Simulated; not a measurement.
Entries from a set of simulations; values are calculated unless marked as measured.

```cif
data_li3po4
_symmetry_space_group_name_H-M 'Pmn2_1'
_symmetry_Int_Tables_number 31
_cell_length_a 6.0957
_cell_length_b 5.2267
_cell_length_c 4.8415
_cell_angle_alpha 90.000
_cell_angle_beta 90.000
_cell_angle_gamma 90.000
_cell_volume 154.25
loop_
_atom_site_label
_atom_site_type_symbol
_atom_site_symmetry_multiplicity
_atom_site_Wyckoff_symbol
_atom_site_fract_x
_atom_site_fract_y
_atom_site_fract_z
_atom_site_occupancy
Li1 Li 2 a 0.00000 0.84295 0.50998 1
Li2 Li 4 b 0.25280 0.32691 0.50907 1
P1 P 2 a 0.50000 0.82518 0.50123 1
O1 O 4 b 0.79097 0.31412 0.10771 1
O2 O 2 a 0.50000 0.10696 0.60337 1
O3 O 2 a 0.50000 0.81969 0.18077 1
_calc_subject 'Li3PO4 (Pmn2_1) as a reference phase'
_calc_method 'plane-wave PAW DFT, PBEsol; relaxation of a reference phase for chemical potentials; PAW set soft_1'
_calc_program 'unnamed code'
_calc_settings 'cutoff 420 eV, 5×5×6 k-mesh, smearing width 0.01 eV, PAW set soft 1'
_calc_cost '1 run, 67 s in all on 4 threads of Arm Neoverse V1, shared host (the runs of this entry)'
_calc_formation_energy_from_li_bcc_p_black_phosphorus_and_o_o2_molecule '-2.459 eV/atom'
_calc_volume_per_atom_start_and_end '9.48 and 9.64 Å³'
_calc_cell_vectors_at_the_end_lengths '6.096, 5.227, 4.842 Å'
```

[Logs are printed without paths, hosts, clocks, repeated set-up lines and the standing remarks that a program may print on its own settings, such as how far it seeks lower states.]

[Hosts, paths, dates, database ids (printed as entryN), source tags and the programs' standing remarks are cut or masked in the printed files.]
